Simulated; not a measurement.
## ZnS (F-43m): pressure against volume, fitted and tested on a withheld row

The database entry behind the starting cell differs from later determinations by our own check (about 0.1 % short), so it need not match the best structure at ambient conditions.

System: ZnS (F-43m), 1 S and 1 Zn in the cell. From the study “Phonons of ZnS (F-43m) against volume”.

Method: DFT PBE, scalar-relativistic, plane waves, PAW; PAW set soft_1. Settings shared by all rows: cutoff 420 eV. Only the zone centre was solved, so an instability at another wavevector cannot show here.

Each row is one cell with its response, relaxed at fixed volume as far as symmetry leaves anything free; energies are extrapolated to zero smearing, and E0 is that at rest; shape and atoms are relaxed in each cell where symmetry leaves them free.

The table, with one value held back:

| volume (Å³/atom) | pressure (GPa) |
| --- | --- |
| 18.148 | 9.26 |
| 18.551 | 6.98 |
| 18.954 | 4.94 |
| 19.358 | ? |
| 19.761 | 1.47 |
| 19.963 | 0.71 |
| 20.164 | 0.00 |
| 20.568 | -1.32 |
| 20.971 | -2.50 |
| 21.374 | -3.56 |

**Question.** Fit the rows given and predict the pressure at volume = 19.358 Å³/atom.

**Law.** The bulk modulus is B = −dP/d ln V, and it changes with volume, so the pressure is fitted as a parabola in u = ln(V/19.963). In symbols, P = c0 + c1 u + c2 u², with pressure in GPa.

**Fit.** Least squares on 9 rows gives c0 = 0.70672, c1 = -73.533 and c2 = 166.938.

| volume (Å³/atom) | u | computed | fit | computed − fit |
| --- | --- | --- | --- | --- |
| 18.148 | -0.09532 | 9.26 | 9.233 | 0.027 |
| 18.551 | -0.073357 | 6.98 | 6.999 | -0.019 |
| 18.954 | -0.051866 | 4.94 | 4.970 | -0.030 |
| 19.761 | -0.01017 | 1.47 | 1.472 | -0.002 |
| 19.963 | 0 | 0.71 | 0.707 | 0.003 |
| 20.164 | 0.010018 | 0.00 | -0.013 | 0.013 |
| 20.568 | 0.029856 | -1.32 | -1.340 | 0.020 |
| 20.971 | 0.04926 | -2.50 | -2.510 | 0.010 |
| 21.374 | 0.068295 | -3.56 | -3.537 | -0.023 |

At V = 19.963, where u = 0, the slope gives B = −dP/d ln V = 73.5 GPa. The fit crosses zero pressure at u = 0.00983, V = 20.16 Å³/atom.

**Prediction.** At volume = 19.358 Å³/atom, u = -0.030775, so the law predicts 3.128 GPa. The computed value is 3.11 GPa, 0.018 below the prediction (0.6 % of it). The row lies between fitted rows, so this is an interpolation. The miss is about equal to the rms residual of the fit, 0.019.

Measured cost of this study's runs, whether or not they are used above (PBE, ZnS, 2 atoms, cutoff 420 eV), all on 4 threads of Arm Neoverse V1, shared host:

| run | k-mesh | runs | wall time |
| --- | --- | --- | --- |
| cell relaxation | 10×10×10 | 1 | 4 s |
| cell relaxation | 12×12×12 | 1 | 5.6 s |
| DFPT phonons and Raman tensors | 12×12×12 | 1 | 2 min |
| SCF | 12×12×12 | 9 | 1.3 to 1.9 s each |
| DFPT phonons | 12×12×12 | 9 | 33 to 38 s each |

[Hosts, paths, dates, database ids (printed as entryN), source tags and the programs' standing remarks are cut or masked in the printed files.]
